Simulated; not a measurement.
# V_O in MgO (Fm-3m), charge −1

Wanted: the geometry of V_O at charge −1 in MgO (Fm-3m), and the states that it brings. We take a cell of 54 host atoms with 1 O taken out.

Program: an electronic-structure code. Level of theory: plane-wave PAW DFT, r2SCAN; relaxation and single points of a defect supercell at fixed charge in a uniform background. Results are calculated unless marked as measured.

### Step 1. Set-up

The cell holds 53 atoms: 27 Mg and 26 O. Its edges and angles: a = 9.059 Å, b = 9.059 Å, c = 9.059 Å, α = 60.0°, β = 60.0°, γ = 60.0°. It derives from MgO (space group Fm-3m). Nearest the centre at fractional (0.500, 0.500, 0.500): Mg46 at 2.14 Å, Mg50 at 2.14 Å, Mg34 at 2.14 Å, Mg28 at 2.14 Å, Mg44 at 2.14 Å, Mg32 at 2.14 Å, O29 at 3.02 Å, O12 at 3.02 Å. The cell carries charge −1.

Coordinates:

```xyz
53
Lattice="0.0000 6.4059 6.4059 6.4059 0.0000 6.4059 6.4059 6.4059 0.0000" Properties=species:S:1:pos:R:3 pbc="T T T"
Mg    0.0000    0.0000    0.0000
O     2.1353    2.1353    2.1353
Mg    2.1353    2.1353    0.0000
O     4.2706    4.2706    2.1353
Mg    4.2706    4.2706    0.0000
O     6.4059    6.4059    2.1353
Mg    2.1353    0.0000    2.1353
O     4.2706    2.1353    4.2706
Mg    4.2706    2.1353    2.1353
O     6.4059    4.2706    4.2706
Mg    6.4059    4.2706    2.1353
O     8.5412    6.4059    4.2706
Mg    4.2706    0.0000    4.2706
O     6.4059    2.1353    6.4059
Mg    6.4059    2.1353    4.2706
O     8.5412    4.2706    6.4059
Mg    8.5412    4.2706    4.2706
O    10.6765    6.4059    6.4059
Mg    0.0000    2.1353    2.1353
O     2.1353    4.2706    4.2706
Mg    2.1353    4.2706    2.1353
O     4.2706    6.4059    4.2706
Mg    4.2706    6.4059    2.1353
O     6.4059    8.5412    4.2706
Mg    2.1353    2.1353    4.2706
O     4.2706    4.2706    6.4059
Mg    4.2706    4.2706    4.2706
Mg    6.4059    6.4059    4.2706
O     8.5412    8.5412    6.4059
Mg    4.2706    2.1353    6.4059
O     6.4059    4.2706    8.5412
Mg    6.4059    4.2706    6.4059
O     8.5412    6.4059    8.5412
Mg    8.5412    6.4059    6.4059
O    10.6765    8.5412    8.5412
Mg    0.0000    4.2706    4.2706
O     2.1353    6.4059    6.4059
Mg    2.1353    6.4059    4.2706
O     4.2706    8.5412    6.4059
Mg    4.2706    8.5412    4.2706
O     6.4059   10.6765    6.4059
Mg    2.1353    4.2706    6.4059
O     4.2706    6.4059    8.5412
Mg    4.2706    6.4059    6.4059
O     6.4059    8.5412    8.5412
Mg    6.4059    8.5412    6.4059
O     8.5412   10.6765    8.5412
Mg    4.2706    4.2706    8.5412
O     6.4059    6.4059   10.6765
Mg    6.4059    6.4059    8.5412
O     8.5412    8.5412   10.6765
Mg    8.5412    8.5412    8.5412
O    10.6765   10.6765   10.6765
```

Screening for the image-charge correction: ε∞ = 3.24, ε0 = 10.37, from a response run on this crystal (DFPT, PBEsol) at that run's own cell.

The relaxed host is scaled by +1.5 % along all axes; the dielectric constants are those of the unstrained host.

The cell's shortest repeat is 9.1 Å.

The run is spin-polarised, with the moment locked to 1 μB.

### Step 2. Relaxation, r2SCAN

Random displacements of about 0.05 Å break the site symmetry at the start, so that the relaxation can reach a distorted minimum if there is one. Forces are taken at one point at (¼, ¼, ¼). The cell holds 1 electron more than the neutral one, with a uniform background that keeps it neutral on the whole. The electron count is odd, so at least one spin is unpaired; this run locks the moment at 1 μB.

Input file qm1_M1.relax/input.yaml:

```yaml
crystal:
  lattice:
    - [0.0, 2.13530385, 2.13530385]
    - [2.13530385, 0.0, 2.13530385]
    - [2.13530385, 2.13530385, 0.0]
  atoms:
    - { symbol: Mg, position: [0.0, 0.0, 0.0] }
    - { symbol: O, position: [0.5, 0.5, 0.5] }
  supercell: [3, 3, 3]
  defects: [{ vacancy: 27 }]
total_charge: -1
basis:
  ecutwfc: 500
  xc_grid: 2
hamiltonian:
  xc: r2scan
  pseudopotentials: { kind: paw, paw: { folder: soft_1 } }
kpoints:
  mp_grid: { grid: [1, 1, 1], shift: [0.25, 0.25, 0.25] }
magnetization:
  spin_polarized: true
  initial_magnetization: 1
  spin_locking: { lock_magnetization: hard }
scf:
  occupations: { method: fixed }
  max_iter: 60
output:
  forces: true
  charged_corrections: { epsilon: 3.24, static_epsilon: 10.37 }
relax:
  f_tol: 0.02
  max_steps: 80
  random_displacement: { amplitude: 0.05, seed: 772 }
checkpoint:
  write: "../qm1_M1.relax.run"
  compress: false
  write_wavefunctions: true
  write_every: 100000
```

Launch:

```console
$ dft run input.yaml --threads 4 --pin off --max-ram 7536MiB --backend cpu --events-out ev --progress --plain --runs-dir out
```

Numbers of over 12 decimals in the logs are rounded to 6 here.

Log:

```text
[... repeated set-up lines and file paths are left out, and long positions are rounded to six places ...]
Warning: This run holds its total moment fixed (magnetization.spin_locking.lock_magnetization: hard) and mixes its density by anderson or broyden (scf.mixing.algorithm, typed or taken by auto). [...]
Engine: dft, aarch64-unknown-linux-gnu
Pseudopotentials: kind: paw
Pseudopotential: Mg, paw, valence charge 10, recommended cutoff 500 eV (meta_gga), soft_1/Mg.paw
Pseudopotential: O, paw, valence charge 6, recommended cutoff 500 eV (meta_gga), soft_1/O.paw
Functional definition: r2SCAN
  parameter k0 = 0.174
  parameter k1 = 0.065
  parameter a1 = 4.9479
  exchange = r2scan_x(k0 = k0, k1 = k1, a1 = a1)
  correlation = r2scan_c
Crystal: 53 atoms, lattice volume = 525.742 Å³
Basis set: ecut = 500 eV, 13371 PW (Γ), exchange–correlation on 144×144×144 points (8 copies of the dense FFT grid, shifted against one another)
Bands: 267, of which v1, the nominal top of the filled ones, is band 214 counted from 1 (213 counted from 0)
Symmetry: 1 space group operations
k-points: 1
Non-local potential: Mg, projectors of the file, l = 0: 3, l = 1: 2, l = 2: 1
Non-local potential: O, projectors of the file, l = 0: 2, l = 1: 2, l = 2: 1
PAW form: soft (Blöchl's): semilocal exchange-correlation on the pseudo side does not see the compensation charge
PAW frozen core: Mg, regenerated for the run's functional (the file was generated under x = pbe(κ = 0.804, μ = 0.219515), c = pbe(β = 0.066725))
PAW frozen core: O, regenerated for the run's functional (the file was generated under x = pbe(κ = 0.804, μ = 0.219515), c = pbe(β = 0.066725))
PAW one-centre angular grid: Mg, 302 points (default); XC on 224 Gauss nodes
PAW one-centre angular grid: O, 302 points (default); XC on 160 Gauss nodes
Initial density: superposition of atomic densities (chi_scale 0.1, normalization cell, long waves kept (reshape's long-wave potential 0.32 eV rms))
Starting moments: Σ|m| = 1 μB on 53 of 53 sites
Initial wavefunctions: pseudopotential atomic-orbital guess
Functional: x = r2scan, c = r2scan; τ floored in thin density (d = 2e-4 eV/Å³)
SCF iter   1: F=—  HF=-66856.553887 eV  |F-HF|=—  |Δ(HF+E_count)|=         —  Δρ=3.79e-2 (↑3.43e-2 ↓3.79e-2)  dr2=1.58e1  dr2_τ=3.43e-1  dr2_m=2.79e-2  M=1.000 μB ∫|m|=1.002 μB  β_m=1.20  ethr=3.10e-3  ⟨swp⟩=5.0  Hψ=1536  notcnv=0  defer=102
preconditioner: auto → Resta (q_TF=auto, 2.635 Å⁻¹)  ε∞=3.1  [insulator: Δε(μ)=0.786 eV  Ē_g=16.368 eV  n_scr=168 (ndim 8)  ℏωp=23.5 eV  f_vac=0.000  ε∞_Penn≈3.1]
spin=Collinear: Resta preconditioning applied to the charge; magnetization (m = ρ↑ − ρ↓) channel mixes plain (no charge-response kernel on spin).
SCF iter   2: F=—  HF=-66862.291101 eV  |F-HF|=—  |Δ(HF+E_count)|=    5.74e0  Δρ=2.53e-2 (↑2.53e-2 ↓2.47e-2)  dr2=8.45e0  dr2_τ=8.02e-2  dr2_m=1.77e-3  M=1.000 μB ∫|m|=1.057 μB  β_m=1.20  ethr=3.10e-3  ⟨swp⟩=3.0  Hψ=948  notcnv=0  defer=100  κ⁻¹=1.0e0(r=1)
SCF iter   3: F=—  HF=-66865.583705 eV  |F-HF|=—  |Δ(HF+E_count)|=    3.29e0  Δρ=8.76e-3 (↑8.04e-3 ↓8.76e-3)  dr2=1.10e0  dr2_τ=2.02e-2  dr2_m=8.67e-3  M=1.000 μB ∫|m|=1.105 μB  β_m=1.20  ethr=1.98e-3  ⟨swp⟩=3.0  Hψ=888  notcnv=0  defer=100  κ⁻¹=1.0e-1(r=2)
SCF iter   4: F=—  HF=-66866.560894 eV  |F-HF|=—  |Δ(HF+E_count)|=   9.77e-1  Δρ=3.84e-3 (↑3.64e-3 ↓3.84e-3)  dr2=1.95e-1  dr2_τ=2.73e-3  dr2_m=1.83e-3  M=1.000 μB ∫|m|=1.062 μB  β_m=1.20  ethr=2.57e-4  ⟨swp⟩=4.0  Hψ=953  notcnv=0  defer=102  κ⁻¹=1.2e-2(r=3)
SCF iter   5: F=—  HF=-66866.639220 eV  |F-HF|=—  |Δ(HF+E_count)|=   7.83e-2  Δρ=1.96e-3 (↑1.96e-3 ↓1.90e-3)  dr2=4.92e-2  dr2_τ=7.91e-4  dr2_m=9.71e-4  M=1.000 μB ∫|m|=1.035 μB  β_m=1.20  ethr=4.56e-5  ⟨swp⟩=3.5  Hψ=865  notcnv=0  defer=103  κ⁻¹=4.4e-3(r=4)
SCF iter   6: F=—  HF=-66866.670063 eV  |F-HF|=—  |Δ(HF+E_count)|=   3.08e-2  Δρ=7.71e-4 (↑7.19e-4 ↓7.71e-4)  dr2=6.63e-3  dr2_τ=1.19e-4  dr2_m=2.46e-4  M=1.000 μB ∫|m|=1.034 μB  β_m=1.20  ethr=1.15e-5  ⟨swp⟩=2.5  Hψ=861  notcnv=0  defer=103  κ⁻¹=1.2e-3(r=5)
SCF iter   7: F=—  HF=-66866.676224 eV  |F-HF|=—  |Δ(HF+E_count)|=   6.16e-3  Δρ=3.07e-4 (↑3.07e-4 ↓2.78e-4)  dr2=9.54e-4  dr2_τ=2.16e-5  dr2_m=8.19e-6  M=1.000 μB ∫|m|=1.039 μB  β_m=1.20  ethr=1.55e-6  ⟨swp⟩=3.0  Hψ=730  notcnv=0  defer=103  κ⁻¹=1.1e-4(r=6)
SCF iter   8: F=—  HF=-66866.677944 eV  |F-HF|=—  |Δ(HF+E_count)|=   1.72e-3  Δρ=1.62e-4 (↑1.59e-4 ↓1.62e-4)  dr2=2.92e-4  dr2_τ=6.97e-6  dr2_m=9.34e-7  M=1.000 μB ∫|m|=1.039 μB  β_m=1.20  ethr=2.23e-7  ⟨swp⟩=2.0  Hψ=598  notcnv=0  defer=103  κ⁻¹=1.5e-5(r=7)
SCF iter   9: F=—  HF=-66866.678584 eV  |F-HF|=—  |Δ(HF+E_count)|=   6.39e-4  Δρ=5.34e-5 (↑4.84e-5 ↓5.34e-5)  dr2=2.97e-5  dr2_τ=6.72e-7  dr2_m=6.08e-7  M=1.000 μB ∫|m|=1.038 μB  β_m=1.20  ethr=6.84e-8  ⟨swp⟩=3.0  Hψ=868  notcnv=0  defer=103  κ⁻¹=3.0e-6(r=8)
SCF iter  10: F=—  HF=-66866.678619 eV  |F-HF|=—  |Δ(HF+E_count)|=   3.51e-5  Δρ=2.32e-5 (↑2.16e-5 ↓2.32e-5)  dr2=4.65e-6  dr2_τ=1.25e-7  dr2_m=6.27e-8  M=1.000 μB ∫|m|=1.038 μB  β_m=1.20  ethr=2.34e-9  ⟨swp⟩=4.5  Hψ=1400  notcnv=0  κ⁻¹=5.4e-7(r=8)
SCF iter  11: F=-66866.678631 eV  HF=-66866.678629 eV  |F-HF|=2.85e-6  |Δ(HF+E_count)|=   9.81e-6  Δρ=1.23e-5 (↑1.23e-5 ↓1.18e-5)  dr2=1.34e-6  dr2_τ=4.05e-8  dr2_m=8.31e-9  M=1.000 μB ∫|m|=1.038 μB  ethr=1.09e-9  ⟨swp⟩=4.0  Hψ=1133  notcnv=0
SCF 1 converged in 11 iterations: F = -66866.678631 eV  dr2 = 1.34e-6
  greatest PAW one-centre occupation: 1.000 electrons in one spin orbital (limit 2), on the Mg atom at site 22 (counted from 0), in its partial waves of l = 0
relax step   1: F+E_penalty+E_count = -66866.67863148 eV  Δ(F+E_penalty+E_count) = +0.000e0 eV  max|allowed force component| = 7.407e-1 eV/Å  Δτ_max = 0.0000 Å  (11 SCF iters, dr2 threshold 1.00e-5 eV, accepted)
[... the SCF cycles and remarks between the steps are left out from here to the last step ...]
relax step   2: F+E_penalty+E_count = -66867.16149917 eV  Δ(F+E_penalty+E_count) = -4.829e-1 eV  max|allowed force component| = 3.375e-1 eV/Å  Δτ_max = 0.0649 Å  (7 SCF iters, dr2 threshold 3.43e-5 eV, accepted)
relax step   3: F+E_penalty+E_count = -66867.36047010 eV  Δ(F+E_penalty+E_count) = -1.990e-1 eV  max|allowed force component| = 4.911e-2 eV/Å  Δτ_max = 0.0488 Å  (8 SCF iters, dr2 threshold 7.12e-6 eV, accepted)
relax step   4: F+E_penalty+E_count = -66867.35995766 eV  Δ(F+E_penalty+E_count) = +5.124e-4 eV  max|allowed force component| = 4.857e-2 eV/Å  Δτ_max = 0.0068 Å  (8 SCF iters, rejected (line search))
SCF iter   1: F=—  HF=-66867.360553 eV  |F-HF|=—  |Δ(HF+E_count)|=         —  Δρ=1.49e-4 (↑1.39e-4 ↓1.49e-4)  dr2=2.36e-4  dr2_τ=6.31e-4  dr2_m=3.24e-6  M=1.000 μB ∫|m|=1.037 μB  β_m=1.20  ethr=6.42e-7  ⟨swp⟩=5.0  Hψ=957  notcnv=0  defer=103
SCF iter   2: F=—  HF=-66867.360672 eV  |F-HF|=—  |Δ(HF+E_count)|=   1.18e-4  Δρ=1.06e-4 (↑1.06e-4 ↓1.04e-4)  dr2=1.23e-4  dr2_τ=2.88e-6  dr2_m=6.34e-8  M=1.000 μB ∫|m|=1.037 μB  β_m=1.20  ethr=5.52e-8  ⟨swp⟩=2.0  Hψ=994  notcnv=0  defer=103  κ⁻¹=1.0e0(r=1)
SCF iter   3: F=—  HF=-66867.360701 eV  |F-HF|=—  |Δ(HF+E_count)|=   2.93e-5  Δρ=5.58e-5 (↑5.40e-5 ↓5.58e-5)  dr2=3.33e-5  dr2_τ=8.04e-7  dr2_m=6.91e-8  M=1.000 μB ∫|m|=1.037 μB  β_m=1.20  ethr=2.87e-8  ⟨swp⟩=2.0  Hψ=855  notcnv=0  defer=99  κ⁻¹=4.6e-2(r=2)
SCF iter   4: F=—  HF=-66867.361257 eV  |F-HF|=—  |Δ(HF+E_count)|=   5.56e-4  Δρ=1.15e-5 (↑1.15e-5 ↓1.14e-5)  dr2=1.49e-6  dr2_τ=1.92e-8  dr2_m=1.85e-8  M=1.000 μB ∫|m|=1.037 μB  β_m=1.20  ethr=7.80e-9  ⟨swp⟩=2.0  Hψ=862  notcnv=0  defer=99  κ⁻¹=1.9e-3(r=3)
SCF iter   5: F=—  HF=-66867.361258 eV  |F-HF|=—  |Δ(HF+E_count)|=   9.34e-7  Δρ=6.08e-6 (↑6.08e-6 ↓5.34e-6)  dr2=3.43e-7  dr2_τ=4.07e-9  dr2_m=7.07e-9  M=1.000 μB ∫|m|=1.037 μB  β_m=1.20  ethr=3.48e-10  ⟨swp⟩=2.0  Hψ=860  notcnv=0  defer=99  κ⁻¹=5.8e-4(r=4)
SCF iter   6: F=—  HF=-66867.361258 eV  |F-HF|=—  |Δ(HF+E_count)|=   2.38e-7  Δρ=3.45e-6 (↑3.15e-6 ↓3.45e-6)  dr2=1.23e-7  dr2_τ=1.65e-9  dr2_m=4.17e-10  M=1.000 μB ∫|m|=1.037 μB  β_m=1.20  ethr=2.34e-11  ⟨swp⟩=4.0  Hψ=1379  notcnv=0  κ⁻¹=4.7e-5(r=5)
SCF iter   7: F=—  HF=-66867.361258 eV  |F-HF|=—  |Δ(HF+E_count)|=   7.91e-8  Δρ=1.20e-6 (↑1.20e-6 ↓9.21e-7)  dr2=1.18e-8  dr2_τ=2.71e-10  dr2_m=4.27e-10  M=1.000 μB ∫|m|=1.037 μB  β_m=1.20  ethr=2.34e-11  ⟨swp⟩=3.0  Hψ=1342  notcnv=0  κ⁻¹=1.9e-5(r=6)
SCF iter   8: F=-66867.361258 eV  HF=-66867.361258 eV  |F-HF|=1.78e-9  |Δ(HF+E_count)|=   7.95e-9  Δρ=4.09e-7 (↑4.09e-7 ↓4.09e-7)  dr2=2.20e-9  dr2_τ=4.96e-11  dr2_m=7.68e-12  M=1.000 μB ∫|m|=1.037 μB  ethr=2.75e-12  ⟨swp⟩=3.0  Hψ=971  notcnv=0
SCF 5 converged in 8 iterations: F = -66867.361258 eV  dr2 = 2.20e-9
relax step   5: F+E_penalty+E_count = -66867.36125838 eV  Δ(F+E_penalty+E_count) = -7.883e-4 eV  max|allowed force component| = 7.267e-3 eV/Å  Δτ_max = 0.0033 Å  (8 SCF iters, accepted)
NSCF: frozen V_eff on 1 k-points
the band table was solved once a step of the walk had ended and its energy, with any forces and stress, was formed, with the checks that follow a solve (2220 applications of the Hamiltonian). They found nothing against the state; [...]
iter 1 solved again at ethr=1.00e-12 eV; its pass at ethr=3.10e-3 eV (dr2=2.21e-9 eV) is discarded
SCF iter   1: F=—  HF=-66867.361258 eV  |F-HF|=—  |Δ(HF+E_count)|=         —  Δρ=4.11e-7 (↑4.10e-7 ↓4.11e-7)  dr2=2.19e-9  dr2_τ=5.02e-11  dr2_m=7.64e-12  M=1.000 μB ∫|m|=1.037 μB  β_m=1.20  ethr=1.00e-12  ⟨swp⟩=2.5  Hψ=1889  notcnv=0
SCF iter   2: F=-66867.361258 eV  HF=-66867.361258 eV  |F-HF|=1.16e-9  |Δ(HF+E_count)|=  9.60e-10  Δρ=3.01e-7 (↑3.01e-7 ↓3.00e-7)  dr2=1.21e-9  dr2_τ=2.68e-11  dr2_m=4.37e-13  M=1.000 μB ∫|m|=1.037 μB  ethr=1.00e-12  ⟨swp⟩=2.0  Hψ=969  notcnv=0
SCF 6 converged in 2 iterations: F = -66867.361258 eV  dr2 = 1.21e-9
NSCF: frozen V_eff on 1 k-points
the band table was solved once a step of the walk had ended and its energy, with any forces and stress, was formed, with the checks that follow a solve (1562 applications of the Hamiltonian). They found nothing against the state; [...]
SCF converged after 2 iterations
Stability not checked: this state was not tested for a lower state beside it, because the mixer in use, unlike msr1, does not test its closes by its own steps (another_mixer; see scf.mixing.algorithm and scf.lower_state_search)
Magnetization: 1.0000 μB (214.0000 up, 213.0000 down)
Absolute magnetization: 1.0361 μB (∫|ρ↑−ρ↓|, with the PAW one-centre terms)
Spin contamination: 0.0005 ħ² per cell (⟨S²⟩ above its minimum at these occupations)
Per-site moments (μB) at R_I (Å): [(0.00758833, 0.881072), (0.00871146, 0.880920), (0.00475075, 0.878793), [... 50 left out ...]
Free energy (F): -66867.361258 eV
Harris-Foulkes:  -66867.361258 eV  (|F-HF|=1.16e-9)
Internal energy: -66867.361258 eV  (E = F + TS)
E sigma→0 (E₀):  -66867.361258 eV
Fermi energy:    12.920421 (↑ 12.920421, ↓ 9.646897) eV
--- Per-component energies (eV) ---
  E_band       = -8738.379672
  E_kinetic    = 6414.936881
  E_local      = -46825.271176  (includes V_loc(G=0)·N_el)
  E_nonlocal   = 6610.075912
  E_hartree    = 15651.226843
  E_xc         = -2591.325482
  E_vxc        = -3734.842468  (∫ρ·V_xc dr)
  E_paw        = -12505.397283  (= ΣΔE_a)
  E_vpaw       = -2745.458953  (= ΣTr[D̂ρ^β])
  E_aug_tail   = 0.005262  (compensation charges beyond the density's cutoff)
  E_vtau       = 239.721252  (kinetic-family band-sum trace: ∫τ·v_τ [+ j·A + Jᵃ·Aᵃ] dr)
  E_ewald      = -33620.074128
  E_core_change = -1.538087  (= ΣΔE_core)
  E_smearing   = -0.000000  (= −TS)
  E_closure    = 0.000000  (closes the sum)
  E_deformation_potential = -17.349371  (in the stress; not in F)
  Σ components = -66867.361258   (vs F -66867.361258, Δ=0.00e0)
--- Forces (eV/Å), atoms counted from 1 ---
  atom   1  Mg    -0.00057886    -0.00093549     0.00178101
  atom   2  O     -0.00057693    -0.00024529    -0.00103712
  [... 9 atoms left out ...]
  atom  12  O      0.00389149     0.00327819    -0.00132738
  [... 3 atoms left out ...]
  atom  16  O     -0.00110984    -0.00007643    -0.00023168
  [... 11 atoms left out ...]
  atom  28  Mg    -0.00268834     0.00343532     0.00022372
  atom  29  O     -0.00296482     0.00149199     0.00308449
  [... 1 atom left out ...]
  atom  31  O     -0.00176769     0.00203307    -0.00115347
  atom  32  Mg    -0.00505630     0.00362956     0.00072480
  [... 1 atom left out ...]
  atom  34  Mg     0.00227598     0.00432217     0.00363679
  [... 9 atoms left out ...]
  atom  44  Mg    -0.00035116    -0.00079053    -0.00702515
  [... 1 atom left out ...]
  atom  46  Mg     0.00281404    -0.00088658     0.00405043
  [... 3 atoms left out ...]
  atom  50  Mg     0.00396224    -0.00263326     0.00185975
  [... 3 atoms left out ...]
  max |Σ_I F_I| component: 2.74e-2 eV/Å
--- Charged-cell corrections in eV (Makov–Payne, q = -1.000 e, ε = 10.370) ---
  F (periodic)     = -66867.361258  (uncorrected; the corrections below are reported, never added to it)
  E_corr1          = +0.248461  (monopole, q²α_M/2εL)
  F Makov-Payne    = -66867.112797  (F + E_corr1; no measured alignment; for a localised charge, not one spread in a band: unchecked)
  no potential alignment in this run, which stands beside a crystal: run the host's input off dft write-host-input, and read the two finished runs by dft place-levels (neither reads a slab, a wire or a sheet, whose cell leaves a vacuum)
--- Band table (eV) ---
  k-point 0 ↑: bands = ["-68.0978", "-68.0961", "-68.0957", "-68.0954", [... 259 left out ...] "20.0020", "20.1897", "20.1903", "20.2347"]
  k-point 0 ↓: bands = ["-68.0942", "-68.0921", "-68.0919", "-68.0915", [... 259 left out ...] "20.0756", "20.2699", "20.2705", "20.3121"]
--- Relaxed structure (5 steps of the walk, 4 accepted, 0 SCFs on fresh bases) ---
  F+E_penalty+E_count = -66867.36125838 eV   max|allowed force component| = 7.267e-3 eV/Å
  atoms:
    - { symbol: Mg, position: [0.000299, -0.000152, 0.000191] }
    - { symbol: O, position: [0.166954, 0.166527, 0.166740] }
    [... 9 atoms left out ...]
    - { symbol: O, position: [0.166006, 0.499898, 0.834368] }
    [... 3 atoms left out ...]
    - { symbol: O, position: [0.165956, 0.834259, 0.500144] }
    [... 11 atoms left out ...]
    - { symbol: Mg, position: [0.331765, 0.331505, 0.668086] }
    - { symbol: O, position: [0.500096, 0.499775, 0.834724] }
    [... 1 atom left out ...]
    - { symbol: O, position: [0.500284, 0.834265, 0.165828] }
    - { symbol: Mg, position: [0.331711, 0.668009, 0.331662] }
    [... 1 atom left out ...]
    - { symbol: Mg, position: [0.332269, 0.668355, 0.668580] }
    [... 9 atoms left out ...]
    - { symbol: Mg, position: [0.668316, 0.331544, 0.331603] }
    [... 1 atom left out ...]
    - { symbol: Mg, position: [0.668737, 0.331845, 0.668658] }
    [... 3 atoms left out ...]
    - { symbol: Mg, position: [0.668785, 0.668277, 0.332217] }
    [... 3 atoms left out ...]
```

The job ended after 2.7 min (4 threads of Arm Neoverse V1, shared host; peak memory 2.4 GiB; 11 min of CPU time).

The steps of the relaxation:

| step | energy less that of the first step (eV) | largest force component (eV/Å) |
| --- | --- | --- |
| 1 | 0.0000 | 0.7407 |
| 2 | -0.4829 | 0.3375 |
| 3 | -0.6818 | 0.0491 |
| 4 | -0.6813 | 0.0486 |
| 5 | -0.6826 | 0.0073 |

Relaxation step 4 was tried and not accepted.

The atoms that moved most (Å, from the sites as typed, ahead of the random displacement, the mean shift of all atoms taken out):

| atom | dx | dy | dz | length |
| --- | --- | --- | --- | --- |
| Mg32 | -0.002 | -0.024 | -0.003 | 0.024 |
| Mg46 | 0.003 | 0.023 | 0.002 | 0.024 |
| Mg28 | -0.003 | -0.004 | -0.023 | 0.024 |
| Mg44 | -0.023 | -0.003 | -0.002 | 0.023 |
| Mg34 | 0.023 | 0.003 | 0.003 | 0.023 |
| Mg50 | 0.003 | 0.004 | 0.023 | 0.023 |
| O33 | 0.007 | -0.002 | 0.007 | 0.011 |
| O29 | 0.007 | 0.007 | -0.002 | 0.010 |

The largest force component ends at 0.0073 eV/Å, within the tolerance of 0.02 eV/Å. The energy fell by 0.68 eV, counted from the randomly displaced start.

The atoms nearest to the centre after the run:

| atom | distance (Å) |
| --- | --- |
| Mg32 | 2.156 |
| Mg28 | 2.157 |
| Mg44 | 2.158 |
| Mg34 | 2.158 |
| Mg50 | 2.159 |
| Mg46 | 2.161 |
| O10 | 3.026 |
| O16 | 3.027 |
| O26 | 3.027 |
| O12 | 3.027 |
| O22 | 3.028 |
| O31 | 3.028 |
| O43 | 3.030 |
| O24 | 3.030 |
| O39 | 3.030 |
| O33 | 3.031 |

[end of part 1 of 2]

[Logs are printed without paths, hosts, clocks, repeated set-up lines and the standing remarks that a program may print on its own settings, such as how far it seeks lower states.]

[Hosts, paths, dates, database ids (printed as entryN), source tags and the programs' standing remarks are cut or masked in the printed files.]

[A defect's name tells the site on which it was built; relaxed atoms can leave that site.]

[For some hosts the program warned that the k-mesh of the response run may be too coarse for force constants and the static dielectric constant; such warnings are not shown here.]
